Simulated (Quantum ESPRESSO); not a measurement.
# How volume moves the moments of Mn3ZnC

How does volume change the magnetic state of Mn3ZnC?

Program: Quantum ESPRESSO 7.5. Level of theory: LDA; plane waves with GBRV 1.5 LDA potentials, no spin-orbit coupling. Results are calculated unless marked as measured.

## 1. The structure

It takes space group Pm-3m (No. 221, cubic). Conventional cell: a = 3.876 Å, b = 3.876 Å, c = 3.876 Å, α = 90.00°, β = 90.00°, γ = 90.00°. Nearest to Mn lie 2 C at 1.94 Å and 8 Mn at 2.74 Å and 4 Zn at 2.74 Å. Nearest to Zn lie 12 Mn at 2.74 Å. Nearest to C lie 6 Mn at 1.94 Å. Farther neighbours are not listed.

The cell comes from Materials Project 2023-11-01, a database of computed structures, and need not be the stable phase.

## 2. Volume 0.94, ferro +++

All lengths scale alike; the factor is that of the volume. Atoms keep their fractional places. Seeded atoms are those given a starting moment.

pw.in

```
&CONTROL
  calculation = 'scf'
  prefix = 'pwscf'
  outdir = './tmp'
  pseudo_dir = './pseudo'
  disk_io = 'nowf'
  tprnfor = .true.
  tstress = .true.
/
&SYSTEM
  ibrav = 0
  celldm(1) = 8
  nat = 5
  ntyp = 3
  ecutwfc = 40
  ecutrho = 280
  nbnd = 50
  occupations = 'smearing'
  smearing = 'fd'
  degauss = 0.00734986
  nspin = 2
  starting_magnetization(1) = 0.2333
  starting_magnetization(2) = 0
  starting_magnetization(3) = 0
/
&ELECTRONS
  conv_thr = 1d-08
  electron_maxstep = 150
  mixing_beta = 0.3
/
ATOMIC_SPECIES
Mn     54.9380 mn_lda_v1.5.uspp.F.UPF
Zn     65.3800 zn_lda_v1.uspp.F.UPF
C      12.0110 c_lda_v1.2.uspp.F.UPF
CELL_PARAMETERS alat
   0.8967747785595    0.0000000000000    0.0000000000000
   0.0000000000000    0.8967747785595    0.0000000000000
   0.0000000000000    0.0000000000000    0.8967747785595
ATOMIC_POSITIONS crystal
Mn      0.0000000000    0.5000000000    0.5000000000
Mn      0.5000000000    0.5000000000    0.0000000000
Mn      0.5000000000    0.0000000000    0.5000000000
Zn      0.0000000000    0.0000000000    0.0000000000
C       0.5000000000    0.5000000000    0.5000000000
K_POINTS automatic
8 8 8 0 0 0
```

Command:

```console
OMP_NUM_THREADS=1 mpirun -n 2 pw.x -nk 2 -in pw.in > pw.out
```

What it wrote:

```text
Program PWSCF v.7.5 starts

     Message from routine setup:
     using ibrav=0 with symmetry is DISCOURAGED, use correct ibrav instead

     K-points division:     npool     =       2
     Subspace diagonalization in iterative solution of the eigenvalue problem:

     bravais-lattice index     =            0
     lattice parameter (alat)  =       8.0000  a.u.
     unit-cell volume          =     369.2497 (a.u.)^3
     number of atoms/cell      =            5
     number of atomic types    =            3
     number of electrons       =        69.00
     number of Kohn-Sham states=           50
     kinetic-energy cutoff     =      40.0000  Ry
     charge density cutoff     =     280.0000  Ry
     scf convergence threshold =      1.0E-08
     mixing beta               =       0.3000
     number of iterations used =            8  plain     mixing
     Exchange-correlation= SLA  PZ   NOGX NOGC
                           (   1   1   0   0   0   0   0)

     celldm(1)=   8.000000  celldm(2)=   0.000000  celldm(3)=   0.000000
     celldm(4)=   0.000000  celldm(5)=   0.000000  celldm(6)=   0.000000

     crystal axes: (cart. coord. in units of alat)
               a(1) = (   0.896775   0.000000   0.000000 )
               a(2) = (   0.000000   0.896775   0.000000 )
               a(3) = (   0.000000   0.000000   0.896775 )

     reciprocal axes: (cart. coord. in units 2 pi/alat)
               b(1) = (  1.115107  0.000000  0.000000 )
               b(2) = (  0.000000  1.115107  0.000000 )
               b(3) = (  0.000000  0.000000  1.115107 )

     PseudoPot. # 1 for Mn read from file:
     mn_lda_v1.5.uspp.F.UPF
     Pseudo is Ultrasoft + core correction, Zval = 15.0

     PseudoPot. # 2 for Zn read from file:
     zn_lda_v1.uspp.F.UPF
     Pseudo is Ultrasoft, Zval = 20.0

     PseudoPot. # 3 for C  read from file:
     c_lda_v1.2.uspp.F.UPF
     Pseudo is Ultrasoft + core correction, Zval =  4.0

     atomic species   valence    mass     pseudopotential
     Mn               15.00    54.93800     Mn( 1.00)
     Zn               20.00    65.38000     Zn( 1.00)
     C                 4.00    12.01100     C ( 1.00)

     Starting magnetic structure
     atomic species   magnetization
     Mn              0.233
     Zn              0.000
     C               0.000

     48 Sym. Ops., with inversion, found

   Cartesian axes

     site n.     atom                  positions (alat units)
         1        Mn     tau(   1) = (   0.0000000   0.4483874   0.4483874  )
         2        Mn     tau(   2) = (   0.4483874   0.4483874   0.0000000  )
         3        Mn     tau(   3) = (   0.4483874   0.0000000   0.4483874  )
         4        Zn     tau(   4) = (   0.0000000   0.0000000   0.0000000  )
         5        C      tau(   5) = (   0.4483874   0.4483874   0.4483874  )

     number of k points=    35  Fermi-Dirac smearing, width (Ry)=  0.0073
                       cart. coord. in units 2pi/alat
        k(    1) = (   0.0000000   0.0000000   0.0000000), wk =   0.0019531
        k(    2) = (   0.0000000   0.0000000   0.1393884), wk =   0.0117188
        k(    3) = (   0.0000000   0.0000000   0.2787768), wk =   0.0117188
        k(    4) = (   0.0000000   0.0000000   0.4181652), wk =   0.0117188
        k(    5) = (   0.0000000   0.0000000  -0.5575536), wk =   0.0058594
        [... 30 further k-points ...]

     Dense  grid:    29279 G-vectors     FFT dimensions: (  40,  40,  40)

     Smooth grid:    12557 G-vectors     FFT dimensions: (  30,  30,  30)

     Check: negative core charge=   -0.000059
     Generating pointlists ...
     new r_m :   0.1850 (alat units)  1.4797 (a.u.) for type    1
     new r_m :   0.2616 (alat units)  2.0926 (a.u.) for type    2
     new r_m :   0.1850 (alat units)  1.4797 (a.u.) for type    3

     Initial potential from superposition of free atoms

     starting charge      67.4997, renormalised to      69.0000
     Starting wfcs are   56 randomized atomic wfcs

     Self-consistent Calculation

     iteration #  1     ecut=    40.00 Ry     beta= 0.30
     Davidson diagonalization with overlap
     ethr =  1.00E-02,  avg # of iterations =  3.0

     total energy              =   -1096.12403931 Ry
     estimated scf accuracy    <      24.76994901 Ry

     total magnetization       =     6.79 Bohr mag/cell
     absolute magnetization    =     7.02 Bohr mag/cell

     iteration #  2     ecut=    40.00 Ry     beta= 0.30
     Davidson diagonalization with overlap
     ethr =  1.00E-02,  avg # of iterations =  2.3

     total energy              =   -1105.95344002 Ry
     estimated scf accuracy    <      12.81449067 Ry

     total magnetization       =     5.25 Bohr mag/cell
     absolute magnetization    =     5.64 Bohr mag/cell

     [... further iterations left out ...]

     iteration # 15     ecut=    40.00 Ry     beta= 0.30
     Davidson diagonalization with overlap
     ethr =  5.34E-10,  avg # of iterations =  2.0

     total energy              =   -1106.35439233 Ry
     estimated scf accuracy    <       0.00000006 Ry

     total magnetization       =     5.20 Bohr mag/cell
     absolute magnetization    =     5.59 Bohr mag/cell

     iteration # 16     ecut=    40.00 Ry     beta= 0.30
     Davidson diagonalization with overlap
     ethr =  8.49E-11,  avg # of iterations =  2.2

     Magnetic moment per site  (integrated on atomic sphere of radius R)
     atom   1 (R=0.185)  charge= 11.8686  magn=  1.5162
     atom   2 (R=0.185)  charge= 11.8686  magn=  1.5162
     atom   3 (R=0.185)  charge= 11.8686  magn=  1.5162
     atom   4 (R=0.262)  charge= 18.8765  magn= -0.0196
     atom   5 (R=0.185)  charge=  3.0169  magn= -0.0972

     End of self-consistent calculation

     [... lines left out ...]
     the Fermi energy is    16.4065 ev

!    total energy              =   -1106.35439235 Ry
     estimated scf accuracy    <          7.1E-09 Ry
     smearing contrib. (-TS)   =      -0.01266134 Ry
     internal energy E=F+TS    =   -1106.34173101 Ry

     The total energy is F=E-TS. E is the sum of the following terms:
     one-electron contribution =    -616.95833288 Ry
     hartree contribution      =     344.52030796 Ry
     xc contribution           =    -123.95959843 Ry
     ewald contribution        =    -709.94410766 Ry

     total magnetization       =     5.20 Bohr mag/cell
     absolute magnetization    =     5.58 Bohr mag/cell

     convergence has been achieved in  16 iterations

     Forces acting on atoms (cartesian axes, Ry/au):

     atom    1 type  1   force =     0.00000000    0.00000000    0.00000000
     atom    2 type  1   force =     0.00000000    0.00000000    0.00000000
     atom    3 type  1   force =     0.00000000    0.00000000    0.00000000
     atom    4 type  2   force =     0.00000000    0.00000000    0.00000000
     atom    5 type  3   force =     0.00000000    0.00000000    0.00000000

     Total force =     0.000000     Total SCF correction =     0.000000

     Computing stress (Cartesian axis) and pressure

          total   stress  (Ry/bohr**3)                   (kbar)     P=      -95.20
  -0.00064717   0.00000000   0.00000000          -95.20        0.00        0.00
   0.00000000  -0.00064717   0.00000000            0.00      -95.20        0.00
   0.00000000   0.00000000  -0.00064717            0.00        0.00      -95.20

=------------------------------------------------------------------------------=
   JOB DONE.
=------------------------------------------------------------------------------=
```

Wall time 77 s (2 MPI ranks of Arm Neoverse V1, shared host); peak memory 0.3 GiB; 2.6 min of CPU time.

Spin moment in the atom's sphere by atom:

```tsv
atom	spin moment in the atom's sphere (μB)
Mn1	1.52
Mn2	1.52
Mn3	1.52
Zn4	-0.02
C5	-0.10
```

This step gave:

```yaml
smearing_term_ts: 0.1723 eV
pressure: -9.520 GPa
magnetization: 5.2 μB
absolute_magnetization: 5.584 μB
final_state: ferromagnetic
```

## 3. Volume 0.94, ferri ++-

Changes to pw.in since step 2:

```diff
@@ -13,6 +13,6 @@
   nat = 5
-  ntyp = 3
+  ntyp = 4
   ecutwfc = 40
   ecutrho = 280
-  nbnd = 50
+  nbnd = 47
   occupations = 'smearing'
@@ -22,4 +22,5 @@
   starting_magnetization(1) = 0.2333
-  starting_magnetization(2) = 0
+  starting_magnetization(2) = -0.2333
   starting_magnetization(3) = 0
+  starting_magnetization(4) = 0
 /
@@ -31,3 +32,4 @@
 ATOMIC_SPECIES
-Mn     54.9380 mn_lda_v1.5.uspp.F.UPF
+Mn1    54.9380 mn_lda_v1.5.uspp.F.UPF
+Mn2    54.9380 mn_lda_v1.5.uspp.F.UPF
 Zn     65.3800 zn_lda_v1.uspp.F.UPF
@@ -39,5 +41,5 @@
 ATOMIC_POSITIONS crystal
-Mn      0.0000000000    0.5000000000    0.5000000000
-Mn      0.5000000000    0.5000000000    0.0000000000
-Mn      0.5000000000    0.0000000000    0.5000000000
+Mn1     0.0000000000    0.5000000000    0.5000000000
+Mn1     0.5000000000    0.5000000000    0.0000000000
+Mn2     0.5000000000    0.0000000000    0.5000000000
 Zn      0.0000000000    0.0000000000    0.0000000000
```

What it wrote:

```text
     [... lines left out ...]
Program PWSCF v.7.5 starts
     [... lines left out ...]
     number of atoms/cell      =            5
     [... lines left out ...]
     number of electrons       =        69.00
     number of Kohn-Sham states=           47
     kinetic-energy cutoff     =      40.0000  Ry
     charge density cutoff     =     280.0000  Ry
     scf convergence threshold =      1.0E-08
     [... lines left out ...]
     16 Sym. Ops., with inversion, found
     [... lines left out ...]
     number of k points=    75  Fermi-Dirac smearing, width (Ry)=  0.0073
     [... lines left out ...]
     iteration # 22     ecut=    40.00 Ry     beta= 0.30
     [... lines left out ...]
     Magnetic moment per site  (integrated on atomic sphere of radius R)
     atom   1 (R=0.185)  charge= 11.8618  magn=  1.1845
     atom   2 (R=0.185)  charge= 11.8618  magn=  1.1845
     atom   3 (R=0.185)  charge= 11.8587  magn= -1.4132
     atom   4 (R=0.262)  charge= 18.8765  magn= -0.0070
     atom   5 (R=0.185)  charge=  3.0168  magn= -0.0211
     [... lines left out ...]
     the Fermi energy is    16.4111 ev
!    total energy              =   -1106.34560551 Ry
     estimated scf accuracy    <          3.3E-09 Ry
     smearing contrib. (-TS)   =      -0.01445189 Ry
     [... lines left out ...]
     total magnetization       =     1.08 Bohr mag/cell
     absolute magnetization    =     4.65 Bohr mag/cell
     convergence has been achieved in  22 iterations
     [... lines left out ...]
     Total force =     0.000000     Total SCF correction =     0.000000
     [... lines left out ...]
          total   stress  (Ry/bohr**3)                   (kbar)     P=     -115.84
     [... lines left out ...]
```

Elapsed: 3.3 min, on 2 MPI ranks; peak memory 0.41 GiB.

Spin moment in the atom's sphere by atom:

```tsv
atom	spin moment in the atom's sphere (μB)
Mn1	1.18
Mn2	1.18
Mn3	-1.41
Zn4	-0.01
C5	-0.02
```

Numbers from this step:

- smearing term TS: 0.1966 eV
- pressure: -11.58 GPa
- magnetization: 1.083 μB
- absolute magnetization: 4.647 μB
- final state: ferrimagnetic

## 4. Volume 0.94, no spin polarisation

pw.in

```
&CONTROL
  calculation = 'scf'
  prefix = 'pwscf'
  outdir = './tmp'
  pseudo_dir = './pseudo'
  disk_io = 'nowf'
  tprnfor = .true.
  tstress = .true.
/
&SYSTEM
  ibrav = 0
  celldm(1) = 8
  nat = 5
  ntyp = 3
  ecutwfc = 40
  ecutrho = 280
  nbnd = 45
  occupations = 'smearing'
  smearing = 'fd'
  degauss = 0.00734986
/
&ELECTRONS
  conv_thr = 1d-08
  electron_maxstep = 150
  mixing_beta = 0.3
/
ATOMIC_SPECIES
Mn     54.9380 mn_lda_v1.5.uspp.F.UPF
Zn     65.3800 zn_lda_v1.uspp.F.UPF
C      12.0110 c_lda_v1.2.uspp.F.UPF
CELL_PARAMETERS alat
   0.8967747785595    0.0000000000000    0.0000000000000
   0.0000000000000    0.8967747785595    0.0000000000000
   0.0000000000000    0.0000000000000    0.8967747785595
ATOMIC_POSITIONS crystal
Mn      0.0000000000    0.5000000000    0.5000000000
Mn      0.5000000000    0.5000000000    0.0000000000
Mn      0.5000000000    0.0000000000    0.5000000000
Zn      0.0000000000    0.0000000000    0.0000000000
C       0.5000000000    0.5000000000    0.5000000000
K_POINTS automatic
8 8 8 0 0 0
```

What it wrote:

```text
     [... lines left out ...]
Program PWSCF v.7.5 starts
     [... lines left out ...]
     number of atoms/cell      =            5
     [... lines left out ...]
     number of electrons       =        69.00
     number of Kohn-Sham states=           45
     kinetic-energy cutoff     =      40.0000  Ry
     charge density cutoff     =     280.0000  Ry
     scf convergence threshold =      1.0E-08
     [... lines left out ...]
     48 Sym. Ops., with inversion, found
     [... lines left out ...]
     number of k points=    35  Fermi-Dirac smearing, width (Ry)=  0.0073
     [... lines left out ...]
     iteration # 14     ecut=    40.00 Ry     beta= 0.30
     [... lines left out ...]
     the Fermi energy is    16.2764 ev
!    total energy              =   -1106.33219102 Ry
     estimated scf accuracy    <          3.0E-10 Ry
     smearing contrib. (-TS)   =      -0.02064843 Ry
     [... lines left out ...]
     convergence has been achieved in  14 iterations
     [... lines left out ...]
     Total force =     0.000000     Total SCF correction =     0.000000
     [... lines left out ...]
          total   stress  (Ry/bohr**3)                   (kbar)     P=     -174.61
     [... lines left out ...]
```

The job ended after 34 s (2 MPI ranks; peak memory 0.25 GiB).

This step gave:

```yaml
smearing_term_ts: 0.2809 eV
pressure: -17.46 GPa
final_state: non-magnetic (no spin polarisation)
```

## 5. Volume 1.1, ferro +++

Changes to pw.in since step 4:

```diff
@@ -16,3 +16,3 @@
   ecutrho = 280
-  nbnd = 45
+  nbnd = 50
   occupations = 'smearing'
@@ -20,2 +20,6 @@
   degauss = 0.00734986
+  nspin = 2
+  starting_magnetization(1) = 0.2333
+  starting_magnetization(2) = 0
+  starting_magnetization(3) = 0
 /
@@ -31,5 +35,5 @@
 CELL_PARAMETERS alat
-   0.8967747785595    0.0000000000000    0.0000000000000
-   0.0000000000000    0.8967747785595    0.0000000000000
-   0.0000000000000    0.0000000000000    0.8967747785595
+   0.9450141888653    0.0000000000000    0.0000000000000
+   0.0000000000000    0.9450141888653    0.0000000000000
+   0.0000000000000    0.0000000000000    0.9450141888653
 ATOMIC_POSITIONS crystal
```

What it wrote:

```text
     [... lines left out ...]
Program PWSCF v.7.5 starts
     [... lines left out ...]
     number of atoms/cell      =            5
     [... lines left out ...]
     number of electrons       =        69.00
     number of Kohn-Sham states=           50
     kinetic-energy cutoff     =      40.0000  Ry
     charge density cutoff     =     280.0000  Ry
     scf convergence threshold =      1.0E-08
     [... lines left out ...]
     48 Sym. Ops., with inversion, found
     [... lines left out ...]
     number of k points=    35  Fermi-Dirac smearing, width (Ry)=  0.0073
     [... lines left out ...]
     iteration # 17     ecut=    40.00 Ry     beta= 0.30
     [... lines left out ...]
     Magnetic moment per site  (integrated on atomic sphere of radius R)
     atom   1 (R=0.195)  charge= 12.1248  magn=  2.1914
     atom   2 (R=0.195)  charge= 12.1248  magn=  2.1914
     atom   3 (R=0.195)  charge= 12.1248  magn=  2.1914
     atom   4 (R=0.276)  charge= 18.9849  magn= -0.0859
     atom   5 (R=0.195)  charge=  3.1069  magn= -0.1858
     [... lines left out ...]
     the Fermi energy is    13.6922 ev
!    total energy              =   -1106.27497424 Ry
     estimated scf accuracy    <          4.2E-10 Ry
     smearing contrib. (-TS)   =      -0.00923385 Ry
     [... lines left out ...]
     total magnetization       =     7.18 Bohr mag/cell
     absolute magnetization    =     7.94 Bohr mag/cell
     convergence has been achieved in  17 iterations
     [... lines left out ...]
     Total force =     0.000000     Total SCF correction =     0.000000
     [... lines left out ...]
          total   stress  (Ry/bohr**3)                   (kbar)     P=     -261.50
     [... lines left out ...]
```

Elapsed: 79 s, on 2 MPI ranks; peak memory 0.36 GiB; 2.6 min of CPU time.

This step gave:

```
smearing term TS       : 0.1256 eV
pressure               : -26.15 GPa
magnetization          : 7.176 μB
absolute magnetization : 7.938 μB
final state            : ferromagnetic
largest moment         : 2.191 μB
```

## 6. An input with a fault

One input was spoiled on purpose, to see how the program answers.

Changes to pw.in since step 5:

```diff
@@ -11,3 +11,2 @@
   ibrav = 0
-  celldm(1) = 8
   nat = 5
@@ -27,3 +26,3 @@
   conv_thr = 1d-08
-  electron_maxstep = 150
+  electron_maxstep = 100
   mixing_beta = 0.3
@@ -34,6 +33,6 @@
 C      12.0110 c_lda_v1.2.uspp.F.UPF
-CELL_PARAMETERS alat
-   0.9450141888653    0.0000000000000    0.0000000000000
-   0.0000000000000    0.9450141888653    0.0000000000000
-   0.0000000000000    0.0000000000000    0.9450141888653
+CELL_PARAMETERS angstrom
+   3.8755370000    0.0000000000    0.0000000000
+   0.0000000000    3.8755370000    0.0000000000
+   0.0000000000    0.0000000000    3.8755370000
 ATOMIC_POSITIONS crystal
@@ -45,2 +44,2 @@
 K_POINTS automatic
-8 8 8 0 0 0
+0 8 8 0 0 0
```

What it wrote:

```text
     [... lines left out ...]
Program PWSCF v.7.5 starts
     Error in routine card_kpoints (1):
     invalid values for nk1, nk2, nk3
 %%%%%%%%%%%%%%%%%%%%%%%%%%%%%%%%%%%%%%%%%%%%%%%%%%%%%%%%%%%%%%%%%%%%%%%%%%%%%%
     stopping ...
```

Wall time 0.48 s (2 MPI ranks); peak memory 0.05 GiB.

The program refused the input before any cycle.

The program's message: “card_kpoints (1): invalid values for nk1, nk2, nk3”

The fault put into the input: a mesh with a zero.

## 7. Trends

The runs not shown differ from these in the moved quantity alone.

Ferrimagnetic means that a moment over 0.15 μB on a transition or rare-earth metal, induced ones included, opposes the net moment. States, by row:

```tsv
volume	ferro +++	ferri ++-	no spin polarisation
0.94	ferromagnetic	ferrimagnetic	non-magnetic
0.97	ferromagnetic	ferrimagnetic	non-magnetic
1	ferromagnetic	ferrimagnetic	non-magnetic
1.03	ferromagnetic	ferrimagnetic	non-magnetic
1.06	ferromagnetic	ferrimagnetic	non-magnetic
1.1	ferromagnetic	ferrimagnetic	non-magnetic
```

The largest site moment by volume:

```tsv
volume (factor)	ferro +++ (μB)	ferri ++- (μB)
0.9400	1.52	1.41
0.9700	1.69	1.66
1.0000	1.88	1.85
1.0300	2.01	2.01
1.0600	2.10	2.15
1.1000	2.19	2.31
```

The energy less that of the parallel start by volume; values in meV a seeded atom:

```tsv
volume (factor)	ferri ++-	no spin polarisation
0.9400	39.9	101
0.9700	47.7	132
1.0000	57.5	168
1.0300	68.5	208
1.0600	78.7	250
1.1000	88.4	307
```

Table of energy over the lowest by volume; values in meV an atom:

```tsv
volume (factor)	ferro +++	ferri ++-	no spin polarisation
0.9400	0	23.9	60.4
0.9700	25.4	54.0	104
1.0000	58.7	93.1	160
1.0300	98.6	140	224
1.0600	145	192	295
1.1000	216	269	400
```

## 8. What came out

| Quantity | Value |
| --- | --- |
| moment, parallel start | 1.52 to 2.19 μB |
| states met from these starts | ferrimagnetic and ferromagnetic |

**Reading.** The moment of the parallel start goes from 1.52 μB at 0.94 to 2.19 μB at 1.1. The net moment of the cell goes from 5.2 to 7.18 μB. The radius of the spheres follows the nearest distance, so part of the change of the site moments is the spheres'. The largest moment of the start ferri ++- lies between 1.41 and 2.31 μB. The start ferri ++- lies over the parallel one at every finished point, by 39.9 to 88.4 meV a seeded atom. Energies are free energies at an electronic temperature of 1160 K, which lowers moments and differences where the moments are itinerant.

[Logs and program files are shortened in this print: banners, set-up blocks, solver, clock and traceback lines can be left out without a mark of their own.]

[Logs are printed without paths, hosts, clocks, repeated set-up lines and the standing remarks that a program may print on its own settings, such as how far it seeks lower states.]

[Hosts, paths, dates, database ids (printed as entryN), source tags and the programs' standing remarks are cut or masked in the printed files.]

[Where a cell is said to come from a database of computed structures, the database is the Materials Project.]
